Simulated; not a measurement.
# The vacancy V_F (site 1) in YF3 (Pnma) at charge 0, part 2 of 2

Aim: the structure, spin and electronic states of V_F (site 1) in YF3 (Pnma) with charge 0. The model is a cell of 64 host atoms with 1 F taken out.

Plane-wave PAW DFT, LDA; relaxation and single points of a defect supercell.

So far: Starting point; Relaxation, LDA.

## Step 3: Levels and charges at this geometry

Level of this step: plane-wave PAW DFT, LDA; single point of a neutral defect supercell on the structure relaxed with LDA.

This run also reports how far each state near the gap is spread, and the spin density at the nuclei.

File q0_M1.point/input.yaml:

```yaml
crystal:
  checkpoint: "../q0_M1.relax.run"
  host: checkpoint
basis:
  ecutwfc: 420
  xc_grid: 2
hamiltonian:
  xc: lda
kpoints:
  mp_grid: { grid: [1, 1, 1], shift: [0.25, 0.25, 0.25] }
magnetization:
  spin_polarized: true
  initial_magnetization: 1
  spin_locking: { lock_magnetization: hard }
scf:
  occupations: { method: fixed }
  max_iter: 80
output:
  forces: true
  eigenvalues: true
  charged_corrections:
    epsilon: [2.84, 2.78, 2.71]
    static_epsilon: [9.26, 9.05, 12.51]
    defect_position: [0.364083, 0.385917, 0.542989]
  eigenstates: { localisation: true }
  populations: true
  efg: {}
  band_densities: [{ bands: [v1, v1] }, { bands: [c1, c1] }]
  write_density: true
  write_potential: true
  volumetric_format: npy
checkpoint:
  write: "../q0_M1.point.run"
  compress: false
  write_wavefunctions: false
  write_every: 100000
```

The run is started by

```sh
$ dft run input.yaml --threads 4 --pin off --max-ram 6594MiB --backend cpu --events-out ev --progress --plain --runs-dir out
```

Numbers of over 12 decimals in the logs are rounded to 6 here.

What it wrote:

```text
[...]
crystal.checkpoint: the structure is that of <dir>, a `relax` run, at its step 5: its result, under lda at a charge of 0 e; 63 atoms read, 0 with a starting moment; no density is read with it (checkpoint.read); crystal.structure_sha256 for this input is
Y: output.efg is read without spin–orbit coupling, which moves field gradients at and beside such atoms by some per cent and up to a factor of two; PAW files take it under magnetization.noncollinear and magnetization.spin_orbit
[...]
Crystal: 63 atoms, lattice volume = 725.146 Å³
Basis set: ecut = 420 eV, 14155 PW (Γ), exchange–correlation on 128×128×120 points (8 copies of the dense FFT grid, shifted against one another)
Bands: 316, of which v1, the nominal top of the filled ones, is band 253 counted from 1 (252 counted from 0)
Symmetry: 1 space group operations
[...]
k-points: 1
[...]
Starting moments: Σ|m| = 1 μB on 63 of 63 sites
[...]
SCF iter   1: F=—  HF=-97395.170089 eV  |F-HF|=—  |Δ(HF+E_count)|=         —  Δρ=5.66e-2 (↑5.66e-2 ↓5.49e-2)  dr2=8.51e1  dr2_m=7.34e-2  M=1.000 μB ∫|m|=1.064 μB  β_m=0.30  ethr=3.10e-3  ⟨swp⟩=5.0  Hψ=1946  notcnv=0  defer=122
[...]
SCF iter  11: F=-97368.702680 eV  HF=-97368.702680 eV  |F-HF|=4.06e-8  |Δ(HF+E_count)|=   1.90e-7  Δρ=1.70e-6 (↑1.69e-6 ↓1.70e-6)  dr2=5.92e-8  dr2_m=2.47e-10  M=1.000 μB ∫|m|=1.013 μB  ethr=1.98e-11  ⟨swp⟩=14.0  Hψ=4951  notcnv=0
SCF 1 converged in 11 iterations: F = -97368.702680 eV  dr2 = 5.92e-8
[...]
SCF converged after 11 iterations
Stability checked in part: among states of this total moment the steps that led to this state did not find it unstable. No probe was made; neither looks for a lower state of another moment (fixed_total_moment; see scf.lower_state_search)
Magnetization: 1.0000 μB (253.0000 up, 252.0000 down)
Absolute magnetization: 1.0143 μB (∫|ρ↑−ρ↓|, with the PAW one-centre terms)
[...]
Per-site moments (μB) at R_I (Å): [(0.055738, 0.927590), (0.000256385, 0.931501), (0.000455963, 0.930391), [... 60 left out ...]
Free energy (F): -97368.702680 eV
[...]
Internal energy: -97368.702680 eV  (E = F + TS)
E sigma→0 (E₀):  -97368.702680 eV
Fermi energy:    11.527748 (↑ 11.527748, ↓ 5.628182) eV
[...]
--- Forces (eV/Å), atoms counted from 1 ---
  atom   1  Y     -0.00283375    -0.00048926    -0.00009054
  atom   2  Y      0.00016230     0.00026843    -0.00073320
  [... 2 atoms left out ...]
  atom   5  Y     -0.00015209    -0.00030728    -0.00057368
  [... 5 atoms left out ...]
  atom  11  F     -0.00078065     0.00035433     0.00099317
  [... 3 atoms left out ...]
  atom  15  F      0.00025060    -0.00048515     0.00078550
  [... 12 atoms left out ...]
  atom  28  F     -0.00046746    -0.00075431     0.00043560
  [... 2 atoms left out ...]
  atom  31  F      0.00053611     0.00073855     0.00057105
  [... 5 atoms left out ...]
  atom  37  Y      0.00015704    -0.00021685     0.00002611
  [... 3 atoms left out ...]
  atom  41  F      0.00029168     0.00007616    -0.00087411
  [... 15 atoms left out ...]
  atom  57  F      0.00015649    -0.00019759    -0.00062119
  [... 4 atoms left out ...]
  atom  62  F      0.00057472     0.00055202    -0.00074182
  [... 1 atom left out ...]
  max |Σ_I F_I| component: 8.87e-6 eV/Å
--- PAW observables at the nuclei: V_zz in 10²¹ V/m², potentials from the cell's mean, atoms counted from 1 ---
  atom   1  Y  V_zz =    +8.232974   η = 0.0644   by run symmetry: allowed
            electrostatic potential = -5715.457397 V   contact ρ = 441922.050126 e/Å³   contact ρ_s (e/Å³): all electrons +1.993531, valence +2.002868
  [... 6 lines on atoms farther from the defect left out ...]
  atom   5  Y  V_zz =    +8.823326   η = 0.3069   by run symmetry: allowed
[...]
atom  11  F  V_zz =    -4.701463   η = 0.4870   by run symmetry: allowed
[...]
atom  15  F  V_zz =    -4.629080   η = 0.5807   by run symmetry: allowed
[...]
atom  28  F  V_zz =    -4.691311   η = 0.4892   by run symmetry: allowed
[...]
atom  31  F  V_zz =    -4.612036   η = 0.5797   by run symmetry: allowed
[...]
atom  37  Y  V_zz =    +8.336274   η = 0.1095   by run symmetry: allowed
[...]
atom  41  F  V_zz =    -4.609740   η = 0.5771   by run symmetry: allowed
[...]
atom  57  F  V_zz =    -4.618542   η = 0.5748   by run symmetry: allowed
[...]
atom  62  F  V_zz =    -4.670341   η = 0.4694   by run symmetry: allowed
[...]
--- Band table (eV) ---
[...]
--- Löwdin populations: 63 sites ---
  site symbol       q [e]    m [muB]
     0      Y      9.8069     0.2773
     1      Y      9.6877     0.0039
  [... 2 atoms left out ...]
     4      Y      9.8246     0.2653
  [... 5 atoms left out ...]
    10      F      7.4007     0.0048
  [... 3 atoms left out ...]
    14      F      7.3990     0.0067
  [... 12 atoms left out ...]
    27      F      7.4004     0.0047
  [... 2 atoms left out ...]
    30      F      7.3987     0.0066
  [... 5 atoms left out ...]
    36      Y      9.7996     0.2746
  [... 3 atoms left out ...]
    40      F      7.4000     0.0033
  [... 15 atoms left out ...]
    56      F      7.4003     0.0033
  [... 4 atoms left out ...]
    61      F      7.3982     0.0041
  [... 1 atom left out ...]
  spilling = 0.002845 (of n_electrons = 505.000000)
--- Band densities, each state counted as filled ---
  window                                       electrons  max residual (eV)  cut levels
  bands: [v1, v1]                    1.000000 + 1.000000             6.0e-5           0
  bands: [c1, c1]                    1.000000 + 1.000000             3.0e-4           0
```

Elapsed: 49 s, on 4 threads of Arm Neoverse V2, shared host; peak memory 2.3 GiB.

The column dr2 measures how far the density is from self-consistency, as an energy; F and HF (Harris–Foulkes) agree once it is small.

From eigenstates.tsv, first k-point; energies on the run's zero. The participation number counts the atoms that a state is spread over, of 63; bands count from 0.

| spin | band | energy (eV) | occupation | participation | largest share on | share |
| --- | --- | --- | --- | --- | --- | --- |
| down | 246 | 5.576 | 1.00 | 28.0 | F19 | 0.07 |
| down | 247 | 5.586 | 1.00 | 36.6 | F32 | 0.06 |
| down | 248 | 5.602 | 1.00 | 37.5 | F42 | 0.05 |
| down | 249 | 5.611 | 1.00 | 30.4 | F54 | 0.06 |
| down | 250 | 5.621 | 1.00 | 20.6 | F51 | 0.11 |
| down | 251 | 5.628 | 1.00 | 31.4 | F17 | 0.06 |
| down | 252 | 12.431 | 0.00 | 9.1 | Y1 | 0.18 |
| down | 253 | 13.861 | 0.00 | 17.1 | Y1 | 0.15 |
| down | 254 | 13.925 | 0.00 | 30.0 | Y2 | 0.07 |
| down | 255 | 13.971 | 0.00 | 29.6 | Y37 | 0.09 |
| down | 256 | 13.997 | 0.00 | 28.8 | Y38 | 0.08 |
| up | 247 | 5.583 | 1.00 | 35.8 | F32 | 0.06 |
| up | 248 | 5.598 | 1.00 | 37.9 | F42 | 0.06 |
| up | 249 | 5.608 | 1.00 | 31.2 | F54 | 0.05 |
| up | 250 | 5.619 | 1.00 | 20.3 | F51 | 0.12 |
| up | 251 | 5.626 | 1.00 | 31.3 | F17 | 0.06 |
| up | 252 | 11.528 | 1.00 | 9.0 | Y37 | 0.19 |
| up | 253 | 13.620 | 0.00 | 9.4 | Y5 | 0.22 |
| up | 254 | 13.860 | 0.00 | 15.3 | Y37 | 0.21 |
| up | 255 | 13.926 | 0.00 | 25.1 | Y3 | 0.10 |
| up | 256 | 13.985 | 0.00 | 24.2 | Y38 | 0.09 |
| up | 257 | 14.027 | 0.00 | 30.7 | Y36 | 0.07 |

Under LDA at one point at (¼, ¼, ¼), the highest filled state is spin up, spread over 9 of 63 atoms, and the lowest empty one, 0.90 eV above it, is spin down, spread over 9 of 63 atoms.

Valence electrons by atom (Löwdin), nearest atoms first, with the excess over far atoms of the same element, which can also hold differences between inequivalent host sites (the log counts sites from 0):

| atom | distance from the centre (Å) | electrons | excess |
| --- | --- | --- | --- |
| Y37 | 2.29 | 9.800 | 0.114 |
| Y1 | 2.31 | 9.807 | 0.121 |
| Y5 | 2.45 | 9.825 | 0.139 |
| F31 | 2.48 | 7.399 | -0.010 |
| F15 | 2.49 | 7.399 | -0.010 |
| F11 | 2.69 | 7.401 | -0.008 |
| F28 | 2.70 | 7.400 | -0.009 |
| F41 | 2.72 | 7.400 | -0.009 |

The largest moments in the atoms' spheres: Y1 0.06, Y5 0.05, Y37 0.05, F15 0.01, F31 0.01, F11 0.01 μB.

Isotropic hyperfine couplings from the contact spin densities (Fermi contact term with core polarisation, no dipolar part), the largest:

| atom | isotope | distance from the centre (Å) | contact spin density (e/Å³) | A (MHz) |
| --- | --- | --- | --- | --- |
| Y37 | 89Y | 2.29 | 2.12 | -69.1 |
| Y1 | 89Y | 2.31 | 1.99 | -65.0 |
| F15 | 19F | 2.49 | 0.103 | 64.2 |
| F31 | 19F | 2.48 | 0.1000 | 62.3 |
| F11 | 19F | 2.69 | 0.0939 | 58.6 |
| F28 | 19F | 2.70 | 0.0938 | 58.5 |
| F62 | 19F | 2.75 | 0.0839 | 52.3 |
| F19 | 19F | 4.26 | 0.0835 | 52.1 |
| F47 | 19F | 2.75 | 0.0816 | 50.9 |
| Y5 | 89Y | 2.45 | 1.40 | -45.6 |

Spin density in the ab plane at fractional z = 0.541, through the centre, with atoms of Y and F within 0.45 Å of it.

Values in e/Å³, 13 rows by 16 columns, each cell a mean:
```
0.000 0.000 0.000 0.000 0.000 0.000 0.000 0.000 0.000 0.000 0.000 0.000 0.000 0.000 0.000 0.000
0.000 0.000 0.000 0.000 0.000 0.000 0.000 0.000 0.000 0.000 0.000 0.000 0.000 0.000 0.000 0.000
0.000 0.000 0.000 0.000 0.000 0.001 0.000 0.000 0.000 0.000 0.000 0.000 0.000 0.000 0.000 0.000
0.000 0.000 0.000 0.000 0.000 0.002 0.001 0.000 0.000 0.000 0.000 0.000 0.000 0.000 0.000 0.000
0.000 0.000 0.001 0.005 0.002 0.000 0.001 0.000 0.000 0.000 0.000 0.000 0.000 0.000 0.000 0.000
0.000 0.001 0.009 0.007 0.010 0.013 0.009 0.004 0.002 0.000 0.000 0.000 0.000 0.000 0.000 0.000
0.000 0.001 0.003 0.020 0.061 0.056 0.035 0.017 0.005 0.001 0.000 0.000 0.000 0.000 0.000 0.000
0.003 0.000 0.003 0.024 0.060 0.076 0.064 0.036 0.012 0.001 0.000 0.000 0.000 0.000 0.000 0.001
0.000 0.002 0.002 0.012 0.033 0.055 0.061 0.040 0.014 0.001 0.000 0.000 0.000 0.000 0.000 0.000
0.000 0.000 0.001 0.004 0.011 0.021 0.026 0.019 0.007 0.001 0.000 0.000 0.000 0.000 0.000 0.000
0.000 0.000 0.000 0.001 0.002 0.003 0.003 0.002 0.001 0.000 0.000 0.000 0.000 0.000 0.000 0.000
0.000 0.000 0.000 0.000 0.000 0.000 0.000 0.000 0.000 0.000 0.000 0.000 0.000 0.000 0.000 0.000
0.000 0.000 0.000 0.000 0.000 0.000 0.000 0.000 0.000 0.000 0.000 0.000 0.000 0.000 0.000 0.000
```
Columns run along a (9.2 Å), rows up along b (9.2 Å). Atoms in or near the plane, at fractional coordinates: Y at (0.31, 0.94), Y at (0.81, 0.44), F at (0.36, 0.70), F at (0.86, 0.20), F at (0.86, 0.89), F at (0.05, 0.39), F at (0.55, 0.89).

Electrostatic potential energy in the ab plane at fractional z = 0.541, through the centre, with atoms of Y and F within 0.45 Å of it. With pseudopotentials it is smooth inside the atoms' cores, unlike the true potential.

Values in eV, 13 rows by 16 columns, each cell a mean:
```
 15  14  10 -11 -37 -38 -20   6  -5  -5   5   3   6  -7  -3  14
 14  14  11   1 -23 -28  -8   5 -26 -26   9  13   9 -27 -29   9
 14  13  12  11   7   3   6  11   7   6  13  14  14   9   6  13
 13  12  11  10   7 -26 -24   9  11  11  12  14  14  14  14  14
 12   7  -4  -6   4  -8  -8  11  11   9   5  12  13  13  13  13
 11   2 -23 -30  -6   9  13  14  13  12   8   8   2   2   8  12
  9   6  -5 -11   2  11  14  14  14  14  10  -6 -33 -34 -11   9
-25 -22   8  10  11  14  14  14  14  14  10  -8 -36 -38 -18   5
-10 -11  12  14  14  14  14  14  14  14  12   7  -4  -9   3   9
 11  11  13  14  15  14  14  14  14  13  12  12  10  -9  -7  11
 11  10  10  13  14  14  14  14  13  10   6   6   6 -25 -26   9
 12   9   4  11  10  10  12  12  11   4 -17 -22  -2   7   9  13
 14  13  11   2 -16 -17   1  10  11   4 -19 -28  -6   9  13  14
```
Columns run along a (9.2 Å; values clipped at the 3rd and 97th percentile), rows up along b (9.2 Å). Atoms in or near the plane, at fractional coordinates: Y at (0.31, 0.94), Y at (0.81, 0.44), F at (0.36, 0.70), F at (0.86, 0.20), F at (0.86, 0.89), F at (0.05, 0.39), F at (0.55, 0.89).

Valence density in the ab plane at fractional z = 0.541, through the centre, with atoms of Y and F within 0.45 Å of it. It is the smooth field of the valence electrons, not physical close to the nuclei.

Ten steps, logarithmic in the rise over the least value, from '0' (0 e/Å³) to '9' (11 e/Å³), each cell a mean:
```
00011367775223443332244420
00011367775347874211378751
00111256764258985201489962
01232224442236874101368752
01233212332123442000134421
00222113566311111000001110
00111114798521111100000000
10111124798521123310000122
21134433465311234421111233
21245643222100134431111233
11246653100000123322332222
11235542100000011124665311
44432321100000001136777522
78742111000000001136777534
89852000000000011125676434
68741000000000122222444223
34420000000000123321233211
11110000000000022211256631
11111000000000011111479852
11232100001221001112379852
12344211112332113443346531
01344311112332124565322210
01233223322221124665310000
00111246653111123554311100
```
Columns run along a (9.2 Å), rows up along b (9.2 Å). Atoms in or near the plane, at fractional coordinates: Y at (0.31, 0.94), Y at (0.81, 0.44), F at (0.36, 0.70), F at (0.86, 0.20), F at (0.86, 0.89), F at (0.05, 0.39), F at (0.55, 0.89).

## Step 4: Summary of results

| Quantity | Value |
| --- | --- |
| charge | 0 |
| total moment | 1.00 μB, locked in the input |
| energy gained in the first finished relaxation of this state as set up | 2.10 eV, from the randomly displaced start |
| largest displacement from the ideal sites | 0.05 Å |
| atoms nearest to the centre | Y 2.29, Y 2.31, Y 2.45, F 2.48, F 2.49, F 2.69, F 2.70, F 2.72, F 2.72, F 2.75, F 2.75 Å |
| highest filled state at the first k-point | spin up, spread over 9 of 63 atoms |
| lowest empty state at the first k-point | 0.90 eV above it, spin down, spread over 9 of 63 atoms |
| largest contact hyperfine coupling | -69 MHz (89Y, Y37) |

**Reading.** At charge 0 the cell relaxes by 2.10 eV from its start (a figure that depends in part on that start) in its first finished relaxation; after the last one (LDA) atoms stand up to 0.05 Å from the ideal sites; at the first k-point the highest filled state is spread over 9 of 63 atoms and the lowest empty one lies 0.90 eV above it. place-levels (LDA) holds charge 0 at 1 μB, and puts (+1/0) at 5.92 eV and (0/−1) at 6.73 eV above the valence top, with a gap of 8.08 eV. The energy fell by 2.104 eV from the randomly displaced start; against the sites as typed, F15 ends farthest off, by 0.05 Å, once the mean shift is taken out. Limits: one k-point off the zone centre stands for the whole zone; the images are only 8.5 Å apart; LDA makes the gap too small and tends to spread out bound carriers.

[Logs are printed without paths, hosts, clocks, repeated set-up lines and the standing remarks that a program may print on its own settings, such as how far it seeks lower states.]

[Hosts, paths, dates, database ids (printed as entryN), source tags and the programs' standing remarks are cut or masked in the printed files.]

[A defect's name tells the site on which it was built; relaxed atoms can leave that site.]

[For some hosts the program warned that the k-mesh of the response run may be too coarse for force constants and the static dielectric constant; such warnings are not shown here.]
